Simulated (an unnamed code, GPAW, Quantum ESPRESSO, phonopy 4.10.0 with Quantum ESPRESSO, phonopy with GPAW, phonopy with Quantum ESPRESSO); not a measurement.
# NaCl: heat capacity C_V against temperature, fitted and tested on a withheld row

The database entry behind the starting cell differs from later determinations by our own check (an axis about 0.4 % short against later determinations), so it need not match the best structure at ambient conditions.

System: NaCl, 1 Na and 1 Cl in the cell, space group Fm-3m. Cell as run: a = 3.967, b = 3.967, c = 3.967 Å, angles 60.0, 60.0, 60.0°, 2 atoms.

Method: DFT PBEsol, plane waves, GBRV ultrasoft pseudopotentials (phonopy 4.10.0 with Quantum ESPRESSO 7.5). Settings shared by all rows: X PBEsol, P GBRV ultrasoft, cutoff 45 Ry, smearing width 0.002 Ry, 3×3×3 k-mesh, own relaxed cell on, 2×2×2 supercell, displacement 0.01 Å, n displaced cells 2. These are harmonic frequencies at zero temperature: anharmonic shifts and linewidths and thermal expansion are left out. The q mesh stands for a supercell only 7.9 Å across, so branches between the solved wavevectors are rough.

Harmonic thermodynamic functions per atom, summed by phonopy over a mesh off the zone centre; melting is ignored.

Computed values, one withheld:

```
temperature (K)  heat capacity C_V (J/mol-atom/K)
              0                              0.00
             50                              8.20
            100                             17.77
            200                             22.79
            300                             23.95
            400                             24.38
            500                                 ?
            600                             24.69
            700                             24.76
            800                             24.80
            900                             24.83
           1000                             24.85
```

Choose a law, fit it, and give the withheld heat capacity C_V (temperature = 500 K).

**Law.** At high temperature the harmonic heat capacity approaches 3R as C_V = 3R (1 − Θ²/20T² + b/T⁴), a parabola in 1/T², with Θ the second-moment Debye temperature. Only rows above 0.85 × 3R are used. In symbols, C_V = c0 + c1 w + c2 w², w = 10⁴/T², with heat capacity C_V in J/mol-atom/K.

**Fit.** Least squares on 8 rows gives c0 = 24.9435, c1 = -9.1802 and c2 = 2.2624.

```csv
temperature (K),w,computed,fit,computed − fit
200,0.25,22.79,22.790,0.000
300,0.11111,23.95,23.951,-0.001
400,0.0625,24.38,24.379,0.001
600,0.027778,24.69,24.690,0.000
700,0.020408,24.76,24.757,0.003
800,0.015625,24.80,24.801,-0.001
900,0.012346,24.83,24.831,-0.001
1000,0.01,24.85,24.852,-0.002
```

The intercept, 24.94, stands against 3R = 24.94 J/(mol K). From the linear term, Θ = √(−20 × 10⁴ c1 / c0) = 271 K.

**Prediction.** At temperature = 500 K, w = 0.04, so the law predicts 24.580 J/mol-atom/K. The computed value is 24.58 J/mol-atom/K, within one unit of its last digit of the prediction. The row lies between fitted rows, so this is an interpolation. The miss is of the size of the rounding of the printed values.

Measured cost: 3.3 min on 4 threads of Arm Neoverse V1, shared host (Quantum ESPRESSO, forces on displaced supercells, PBEsol, NaCl, 2 atoms in the unit cell, k-mesh 3×3×3, supercell 2×2×2).

[Host names and launcher messages were left out of these logs when they were recorded.]

[Logs are printed without paths, hosts, clocks, repeated set-up lines and the standing remarks that a program may print on its own settings, such as how far it seeks lower states.]

[Hosts, paths, dates, database ids (printed as entryN), source tags and the programs' standing remarks are cut or masked in the printed files.]
